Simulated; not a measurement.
# Charge state 0 of V_N-Pt_Al in AlN (P6_3mc), part 2 of 2

One charge state (0) of a complex in AlN (P6_3mc), run in a cell of 72 host atoms with 1 site emptied and Pt put on another atom's site.

Plane-wave PAW DFT, r2SCAN; relaxation and single points of a defect supercell.

So far: The structure; Geometry, r2SCAN.

**2. Geometry, r2SCAN (continued)**

Level of this step: plane-wave PAW DFT, r2SCAN; relaxation of all atoms of a defect supercell; PAW set soft_1.

Step by step:

| step | energy less that of the first step (eV) | largest force component (eV/Å) |
| --- | --- | --- |
| 1 | 0.0000 | 5.6876 |
| 2 | -2.6360 | 2.1548 |
| 3 | -3.8451 | 1.7119 |
| 4 | -4.4053 | 0.7722 |
| 5 | -4.6177 | 0.3431 |
| 6 | -4.6131 | 0.3920 |
| 7 | -4.6482 | 0.0763 |
| 8 | -4.6494 | 0.0133 |

Relaxation step 6 was tried and not accepted.

The atoms that moved most (Å, from the sites as typed, ahead of the random displacement, the mean shift of all atoms taken out):

| atom | dx | dy | dz | length |
| --- | --- | --- | --- | --- |
| Pt57 | -0.500 | -0.373 | -0.254 | 0.674 |
| Al34 | 0.096 | 0.067 | 0.048 | 0.127 |
| N58 | 0.116 | -0.027 | -0.022 | 0.121 |
| Al33 | 0.037 | 0.033 | -0.090 | 0.103 |
| N11 | 0.093 | 0.024 | 0.019 | 0.098 |
| Al26 | 0.031 | -0.051 | 0.056 | 0.081 |
| N66 | -0.037 | 0.057 | -0.041 | 0.079 |
| N63 | -0.033 | -0.028 | 0.062 | 0.076 |

The largest force component ends at 0.0133 eV/Å, within the tolerance of 0.02 eV/Å. The energy fell by 4.65 eV, counted from the randomly displaced start.

Neighbours of the ideal centre at the end:

| atom | distance (Å) |
| --- | --- |
| Pt57 | 0.294 |
| Al34 | 2.313 |
| N63 | 2.418 |
| Al33 | 2.432 |
| N66 | 2.437 |
| Al26 | 2.437 |
| N58 | 2.517 |
| Al36 | 2.937 |
| N59 | 2.976 |

**3. Single point on the relaxed structure**

The relaxed structure is kept and the sampling changed to a 2×2×2 shifted mesh. This run also reports how far each state near the gap is spread, and the spin density at the nuclei.

The sampling is now a 2×2×2 shifted mesh.

Input file q0_M2.point/input.yaml:

```yaml
crystal:
  checkpoint: "../q0_M2.relax.run"
  host: checkpoint
basis:
  ecutwfc: 500
  xc_grid: 2
hamiltonian:
  xc: r2scan
  pseudopotentials: { kind: paw, paw: { folder: soft_1 } }
kpoints:
  mp_grid: { grid: [2, 2, 2], shift: [0.5, 0.5, 0.5] }
magnetization:
  spin_polarized: true
  initial_magnetization: 2
  spin_locking: { lock_magnetization: hard }
scf:
  occupations: { method: fermi_dirac, width: 0.01 }
  max_iter: 60
output:
  forces: true
  eigenvalues: true
  charged_corrections:
    epsilon: [4.49, 4.49, 4.72]
    static_epsilon: [8.15, 8.15, 9.65]
    defect_position: [0.666667, 0.5, 0.47]
  eigenstates: { localisation: true }
  populations: true
  efg: {}
  band_densities: [{ bands: [v1, v1] }, { bands: [c1, c1] }]
  write_density: true
  write_potential: true
  volumetric_format: npy
checkpoint:
  read: "../q0_M2.relax.run"
  write: "../q0_M2.point.run"
  compress: false
  write_wavefunctions: false
  write_every: 100000
```

Started as:

```
$ dft run input.yaml --threads 4 --pin off --max-ram 15073MiB --backend cpu --events-out ev --progress --plain --runs-dir out
```

Numbers of over 12 decimals in the logs are rounded to 6 here.

Log:

```text
[...]
crystal.checkpoint: the structure is that of <dir>, a `relax` run, at its step 8: its result, under r2scan at a charge of 0 e; 71 atoms read, 0 with a starting moment; crystal.structure_sha256 for this input is
Pt: output.efg is read without spin–orbit coupling, which moves field gradients at and beside such atoms by some per cent and up to a factor of two; PAW files take it under magnetization.noncollinear and magnetization.spin_orbit
[...]
Crystal: 71 atoms, lattice volume = 748.907 Å³
Basis set: ecut = 500 eV, 18913 PW (Γ), exchange–correlation on 144×144×150 points (8 copies of the dense FFT grid, shifted against one another)
Bands: 221, of which v1, the nominal top of the filled ones, is band 149 counted from 1 (148 counted from 0)
Symmetry: 1 space group operations
[...]
k-points: 4 of 8 (time reversal used)
[...]
Stability of the state it starts from, as read at its close in the collinear treatment: not read, because the mixer in use, unlike msr1, does not test its closes by its own steps (another_mixer); its run was given moments
Starting moments: Σ|m| = 2 μB on 71 of 71 sites; this step starts from the density that it was given
[...]
SCF iter  10: F=-45029.689476 eV  HF=-45029.689476 eV  |F-HF|=1.30e-9  |Δ(HF+E_count)|=   5.36e-8  Δρ=1.43e-6 (↑1.39e-6 ↓1.43e-6)  dr2=3.59e-8  dr2_τ=5.72e-10  dr2_m=8.26e-10  M=2.000 μB ∫|m|=2.251 μB  ethr=3.36e-11  ⟨swp⟩=11.0  Hψ=9577  notcnv=0
SCF 1 converged in 10 iterations: F = -45029.689476 eV  dr2 = 3.59e-8
[...]
this state was not tested for a lower state beside it, because the mixer in use, unlike msr1, does not test its closes by its own steps (another_mixer; see scf.mixing.algorithm and scf.lower_state_search)
SCF converged after 10 iterations
Magnetization: 2.0000 μB (150.0000 up, 148.0000 down)
Absolute magnetization: 2.2562 μB (∫|ρ↑−ρ↓|, with the PAW one-centre terms)
[...]
Per-site moments (μB) at R_I (Å): [(-6.134231320784834e-5, 0.776796), (-1.6414991751558578e-5, 0.780097), (0.015002, 0.775913), [... 68 left out ...]
Free energy (F): -45029.689476 eV
[...]
Internal energy: -45029.689476 eV  (E = F + TS)
E sigma→0 (E₀):  -45029.689476 eV
Fermi energy:    8.211534 (↑ 10.069020, ↓ 8.211497) eV
[...]
--- Forces (eV/Å), atoms counted from 1 ---
  atom   1  Al     0.03378896    -0.01588322    -0.00397656
  atom   2  Al     0.01591833     0.01543426    -0.02337847
  [... 23 atoms left out ...]
  atom  26  Al    -0.04895156     0.05240385    -0.01027870
  [... 6 atoms left out ...]
  atom  33  Al     0.01666098    -0.03885016     0.00666084
  atom  34  Al    -0.05479834    -0.03062650    -0.02734556
  [... 1 atom left out ...]
  atom  36  Al     0.03792264    -0.01982624    -0.02992287
  [... 20 atoms left out ...]
  atom  57  Pt    -0.01502519    -0.02229893    -0.02341069
  atom  58  N      0.02634988     0.01559402     0.02010988
  atom  59  N     -0.02186957     0.01030254     0.00555795
  [... 3 atoms left out ...]
  atom  63  N     -0.04215851     0.02536019     0.03918142
  atom  64  Al     0.04484947    -0.01247654    -0.03126203
  [... 1 atom left out ...]
  atom  66  N      0.11819695    -0.02054214     0.04120303
  [... 5 atoms left out ...]
  max |Σ_I F_I| component: 6.94e-3 eV/Å
--- PAW observables at the nuclei: V_zz in 10²¹ V/m², potentials from the cell's mean, atoms counted from 1 ---
  [... 50 lines on atoms farther from the defect left out ...]
  atom  26  Al V_zz =    +3.702383   η = 0.1531   by run symmetry: allowed
            electrostatic potential = -1230.566351 V   contact ρ = 10108.943662 e/Å³   contact ρ_s (e/Å³): all electrons +0.208130, valence +0.175443
  [... 12 lines on atoms farther from the defect left out ...]
  atom  33  Al V_zz =    +4.147668   η = 0.1096   by run symmetry: allowed
[...]
atom  34  Al V_zz =    +1.437727   η = 0.2215   by run symmetry: allowed
[...]
atom  36  Al V_zz =    +1.195655   η = 0.7336   by run symmetry: allowed
[...]
atom  57  Pt V_zz =   -34.925302   η = 0.6182   by run symmetry: allowed
[...]
atom  58  N  V_zz =    +2.771314   η = 0.0601   by run symmetry: allowed
[...]
atom  59  N  V_zz =    +1.327861   η = 0.1570   by run symmetry: allowed
[...]
atom  63  N  V_zz =    +5.851228   η = 0.0973   by run symmetry: allowed
[...]
atom  64  Al V_zz =    +0.370695   η = 0.8816   by run symmetry: allowed
[...]
atom  66  N  V_zz =    +6.483637   η = 0.1128   by run symmetry: allowed
[...]
--- Band table (eV; the first three rows and the last of 8) ---
[...]
[... further k-points left out ...]
--- Löwdin populations: 71 sites ---
  site symbol       q [e]    m [muB]
     0     Al      1.8654    -0.0013
     1     Al      1.8686    -0.0011
  [... 23 atoms left out ...]
    25     Al      2.0690     0.0974
  [... 6 atoms left out ...]
    32     Al      2.0726     0.0837
    33     Al      2.1612    -0.0232
  [... 1 atom left out ...]
    35     Al      1.9003    -0.0079
  [... 20 atoms left out ...]
    56     Pt     17.3348     0.6061
    57      N      6.0469     0.1346
    58      N      6.0434     0.1200
  [... 3 atoms left out ...]
    62      N      5.9609     0.3254
    63     Al      1.8776    -0.0066
  [... 1 atom left out ...]
    65      N      5.9440     0.3729
  [... 5 atoms left out ...]
  spilling = 0.008340 (of n_electrons = 298.000000)
--- Band densities, each state counted as filled ---
  window                                       electrons  max residual (eV)  cut levels
  bands: [v1, v1]                    1.000000 + 1.000000             1.7e-4           0
  bands: [c1, c1]                    1.000000 + 1.000000             1.0e-4           0
```

Wall time 2.9 min (4 threads of Arm Neoverse V2, shared host); peak memory 4.6 GiB.

In the SCF lines HF is the Harris–Foulkes energy and dr2 the Hartree energy of the density residual, in eV; the loop may stop once dr2 is under the threshold and the program's other checks hold. Hψ counts applications of the Hamiltonian.

Under r2SCAN at a 2×2×2 shifted mesh the largest force component on this structure is 0.12 eV/Å, so it isn't at rest in these settings.

States next to the filling edge at the first k-point, on the run's own zero (eigenstates.tsv). The participation number counts the atoms that a state is spread over, of 71; bands count from 0.

| spin | band | energy (eV) | occupation | participation | largest share on | share |
| --- | --- | --- | --- | --- | --- | --- |
| down | 142 | 6.728 | 1.00 | 39.2 | Pt57 | 0.05 |
| down | 143 | 6.772 | 1.00 | 26.9 | Pt57 | 0.12 |
| down | 144 | 6.815 | 1.00 | 30.8 | Pt57 | 0.09 |
| down | 145 | 7.000 | 1.00 | 7.5 | Pt57 | 0.33 |
| down | 146 | 7.033 | 1.00 | 7.3 | Pt57 | 0.33 |
| down | 147 | 7.939 | 1.00 | 6.6 | Pt57 | 0.28 |
| down | 148 | 8.658 | 0.00 | 5.3 | Pt57 | 0.34 |
| down | 149 | 8.905 | 0.00 | 5.3 | Pt57 | 0.36 |
| down | 150 | 12.440 | 0.00 | 14.8 | Al26 | 0.15 |
| down | 151 | 12.682 | 0.00 | 22.6 | Pt57 | 0.12 |
| down | 152 | 12.998 | 0.00 | 24.3 | Pt57 | 0.13 |
| up | 144 | 6.724 | 1.00 | 37.1 | Pt57 | 0.08 |
| up | 145 | 6.853 | 1.00 | 17.5 | Pt57 | 0.18 |
| up | 146 | 6.899 | 1.00 | 13.7 | Pt57 | 0.19 |
| up | 147 | 7.506 | 1.00 | 6.6 | Pt57 | 0.27 |
| up | 148 | 7.780 | 1.00 | 7.7 | Pt57 | 0.30 |
| up | 149 | 7.886 | 1.00 | 7.5 | Pt57 | 0.28 |
| up | 150 | 12.271 | 0.00 | 13.2 | Pt57 | 0.16 |
| up | 151 | 12.531 | 0.00 | 17.8 | Pt57 | 0.15 |
| up | 152 | 12.794 | 0.00 | 15.7 | Pt57 | 0.17 |
| up | 153 | 13.124 | 0.00 | 66.7 | Al17 | 0.02 |
| up | 154 | 13.220 | 0.00 | 66.3 | Al30 | 0.03 |

Under r2SCAN at the first k-point of a 2×2×2 shifted mesh, the highest filled state is spin down, spread over 7 of 71 atoms, and the lowest empty one, 0.72 eV above it, is spin down, spread over 5 of 71 atoms.

Valence electrons by atom (Löwdin), nearest atoms first, with the excess over far atoms of the same element, which can also hold differences between inequivalent host sites (the log counts sites from 0):

| atom | distance from the centre (Å) | electrons | excess |
| --- | --- | --- | --- |
| Pt57 | 0.29 | 17.335 | - |
| Al34 | 2.31 | 2.161 | 0.297 |
| N63 | 2.42 | 5.961 | -0.108 |
| Al33 | 2.43 | 2.073 | 0.208 |
| N66 | 2.44 | 5.944 | -0.125 |
| Al26 | 2.44 | 2.069 | 0.205 |
| N58 | 2.52 | 6.047 | -0.022 |
| Al36 | 2.94 | 1.900 | 0.036 |

The largest moments in the atoms' spheres: Pt57 0.51, N66 0.24, N63 0.21, N59 0.10, N58 0.09, N27 0.06 μB.

Contact couplings A = (2/3) μ0 ge μB gN μN ρs / (2S h), for each element's most abundant magnetic isotope:

| atom | isotope | distance from the centre (Å) | contact spin density (e/Å³) | A (MHz) |
| --- | --- | --- | --- | --- |
| Pt57 | 195Pt | 0.29 | 15.4 | 1116.1 |
| N66 | 14N | 2.44 | 0.810 | 19.4 |
| N63 | 14N | 2.42 | 0.787 | 18.8 |
| Al26 | 27Al | 2.44 | 0.208 | 18.0 |
| Al34 | 27Al | 2.31 | -0.155 | -13.4 |
| Al33 | 27Al | 2.43 | 0.143 | 12.3 |
| Al61 | 27Al | 4.82 | 0.122 | 10.6 |
| N59 | 14N | 2.98 | 0.437 | 10.5 |
| Al65 | 27Al | 3.25 | -0.0755 | -6.5 |
| N58 | 14N | 2.52 | 0.253 | 6.1 |

Spin density in the ab plane at fractional z = 0.470, through the centre, with atoms of Al and N and Pt within 0.45 Å of it.

Values in e/Å³, 13 rows by 16 columns, each cell a mean:
```
 0.01  0.00  0.00  0.00  0.00  0.00  0.00  0.00  0.01  0.00  0.00  0.00  0.00  0.00  0.00  0.01
 0.02  0.00  0.00  0.00  0.00  0.00  0.00  0.00  0.00  0.00  0.00  0.00  0.00  0.00  0.03  0.05
 0.00  0.00  0.00  0.00  0.00  0.00  0.00  0.00  0.00  0.00  0.00  0.00  0.00  0.05  0.11  0.02
 0.00  0.00  0.00  0.00  0.00  0.00  0.00  0.00  0.00  0.00  0.00  0.00  0.02  0.17  0.15  0.01
 0.00  0.00  0.00  0.00  0.00  0.00  0.00  0.00  0.00  0.00  0.00  0.01  0.01  0.00  0.01  0.00
 0.00  0.00  0.00  0.00  0.00  0.00  0.00  0.00  0.00  0.01  0.06  0.24  0.17  0.02  0.00  0.01
 0.00  0.00  0.00  0.00  0.00  0.00  0.00 -0.01 -0.01  0.06  0.23  0.18  0.13  0.01  0.09  0.03
 0.00  0.00  0.00  0.00  0.00  0.00  0.00  0.00  0.01  0.07  0.20  0.10  0.01  0.03  0.05  0.01
 0.00  0.00  0.00  0.00  0.00  0.00  0.00  0.01  0.05  0.09  0.07  0.02  0.00  0.01  0.01  0.00
 0.00  0.00  0.00  0.00  0.00  0.00  0.00  0.01  0.02  0.01  0.00  0.00  0.00  0.00  0.00  0.00
 0.00  0.00  0.00  0.00  0.01  0.00  0.00  0.00  0.01  0.04  0.01  0.00  0.00  0.00  0.01  0.00
 0.00  0.00  0.00  0.01  0.00  0.00  0.00  0.00  0.03  0.03  0.00  0.00  0.00  0.00  0.01  0.00
 0.00  0.00  0.01  0.01  0.00  0.00  0.00  0.00  0.02  0.01  0.00  0.00  0.00  0.01  0.01  0.00
```
Columns run along a (9.3 Å), rows up along b (9.3 Å). Atoms in or near the plane, at fractional coordinates: Al at (0.11, 0.22), N at (0.23, 0.11), Al at (0.12, 0.56), N at (0.23, 0.45), Al at (0.11, 0.88), N at (0.22, 0.78), Al at (0.45, 0.22), N at (0.56, 0.11), Al at (0.46, 0.56), Al at (0.44, 0.89), N at (0.56, 0.78), Al at (0.78, 0.22), N at (0.89, 0.11), Pt at (0.70, 0.51) and more.

Electrostatic potential energy in the ab plane at fractional z = 0.470, through the centre, with atoms of Al and N and Pt within 0.45 Å of it. With pseudopotentials it is smooth inside the atoms' cores, unlike the true potential.

Ten even steps from '0' (-38 eV) to '9' (11 eV), each cell a mean:
```
99766789998766799998666899
97687689986786799976886899
76997799977986899868976899
76876756767767646767767557
76677203776675115766773137
88885016988983038988962169
99996469999985589999975799
99987799999987899999999999
99766689998766689987789999
97787689997787689631169999
86897789986886796100059999
76776755776767871000179767
76677302786679960000596226
98896115998999961026983038
99997469999999986689984479
99987799999988889999987899
99766689998766799998666799
97687689986676799986886799
86897789976986799867986899
76776755767767656767767657
76677203776675115866774126
98885016888883027988961048
99996469999985479999974589
99988899999987899999988899
```
Columns run along a (9.3 Å; values clipped at the 3rd and 97th percentile), rows up along b (9.3 Å). Atoms in or near the plane, at fractional coordinates: Al at (0.11, 0.22), N at (0.23, 0.11), Al at (0.12, 0.56), N at (0.23, 0.45), Al at (0.11, 0.88), N at (0.22, 0.78), Al at (0.45, 0.22), N at (0.56, 0.11), Al at (0.46, 0.56), Al at (0.44, 0.89), N at (0.56, 0.78), Al at (0.78, 0.22), N at (0.89, 0.11), Pt at (0.70, 0.51) and more.

Valence density in the ab plane at fractional z = 0.470, through the centre, with atoms of Al and N and Pt within 0.45 Å of it. It is the smooth field of the valence electrons, not physical close to the nuclei.

Values in units of 1e0 e/Å³, 13 rows by 16 columns, each cell a mean:
```
0.1 0.2 0.2 0.2 0.2 0.1 0.2 0.2 0.2 0.2 0.2 0.2 0.2 0.2 0.2 0.2
0.4 0.1 0.2 0.6 0.8 0.5 0.2 0.1 0.5 0.9 0.7 0.3 0.1 0.4 0.8 0.8
0.3 0.2 0.9 2.5 2.1 0.6 0.2 0.5 2.1 2.6 0.9 0.2 0.3 1.5 2.7 1.4
0.1 0.3 1.1 1.9 0.8 0.2 0.2 0.7 1.7 1.1 0.3 0.1 0.4 1.2 1.1 0.3
0.1 0.2 0.4 0.3 0.2 0.1 0.2 0.3 0.4 0.2 0.2 0.5 0.7 0.4 0.2 0.1
0.3 0.1 0.1 0.3 0.5 0.4 0.2 0.1 0.2 0.4 2.0 6.1 4.5 0.6 0.3 0.4
0.5 0.2 0.5 1.7 2.2 0.8 0.2 0.2 0.3 1.1 6.4 9.1 3.1 0.7 1.7 1.6
0.2 0.2 1.0 2.5 1.5 0.4 0.1 0.2 0.3 0.9 2.5 1.8 0.5 1.4 2.5 1.1
0.1 0.2 0.6 0.6 0.2 0.1 0.1 0.2 0.3 0.3 0.2 0.2 0.3 0.7 0.6 0.2
0.2 0.1 0.1 0.2 0.2 0.2 0.2 0.1 0.2 0.3 0.2 0.2 0.1 0.2 0.2 0.2
0.5 0.1 0.3 1.1 1.4 0.7 0.2 0.2 0.8 1.5 0.9 0.3 0.1 0.5 1.4 1.2
0.3 0.2 1.1 2.8 2.0 0.5 0.2 0.7 2.4 2.5 0.8 0.2 0.4 1.7 2.9 1.3
0.1 0.2 0.9 1.2 0.4 0.1 0.2 0.6 1.2 0.6 0.2 0.1 0.4 1.1 0.9 0.3
```
Columns run along a (9.3 Å), rows up along b (9.3 Å). Atoms in or near the plane, at fractional coordinates: Al at (0.11, 0.22), N at (0.23, 0.11), Al at (0.12, 0.56), N at (0.23, 0.45), Al at (0.11, 0.88), N at (0.22, 0.78), Al at (0.45, 0.22), N at (0.56, 0.11), Al at (0.46, 0.56), Al at (0.44, 0.89), N at (0.56, 0.78), Al at (0.78, 0.22), N at (0.89, 0.11), Pt at (0.70, 0.51) and more.

From the caveats of place-levels on the r2SCAN run of this state at a 2×2×2 shifted mesh, each cut to its opening words:

- charge 0 (2 μB): flagged: stability check not made

**4. Outcome**

| Property | Result |
| --- | --- |
| charge | 0 |
| total moment | 2.00 μB, locked in the input |
| energy gained in the first finished relaxation of this state as set up | 4.65 eV, from the randomly displaced start |
| largest displacement from the ideal sites | 0.67 Å |
| atoms nearest to the centre | Pt 0.29, Al 2.31, N 2.42, Al 2.43, N 2.44, Al 2.44 Å |
| highest filled state at the first k-point | spin down, spread over 7 of 71 atoms |
| lowest empty state at the first k-point | 0.72 eV above it, spin down, spread over 5 of 71 atoms |
| largest moment in an atom's sphere | 0.51 μB on Pt57 |
| largest contact hyperfine coupling | 1116 MHz (195Pt, Pt57) |

**Reading.** At charge 0 the cell relaxes by 4.65 eV from its start (a figure that depends in part on that start) in its first finished relaxation; after the last one (r2SCAN) atoms stand up to 0.67 Å from the ideal sites; at the first k-point the highest filled state is spread over 7 of 71 atoms and the lowest empty one lies 0.72 eV above it. place-levels (r2SCAN) holds charge 0 at 2 μB (lowest) and 0 μB (0.06 eV over the lowest), and puts (+1/0) at 0.77 eV and (0/−1) at 1.43 eV above the valence top, with a gap of 4.88 eV. The energy fell by 4.649 eV from the randomly displaced start; against the sites as typed, Pt57 ends farthest off, by 0.67 Å, once the mean shift is taken out. Limits: r2SCAN makes the gap too small and tends to spread out bound carriers; spin–orbit coupling, which can matter with heavy atoms, is left out; force components of up to 0.12 eV/Å remain in a run at the final settings.

[Logs are printed without paths, hosts, clocks, repeated set-up lines and the standing remarks that a program may print on its own settings, such as how far it seeks lower states.]

[Hosts, paths, dates, database ids (printed as entryN), source tags and the programs' standing remarks are cut or masked in the printed files.]

[A defect's name tells the site on which it was built; relaxed atoms can leave that site.]

[For some hosts the program warned that the k-mesh of the response run may be too coarse for force constants and the static dielectric constant; such warnings are not shown here.]
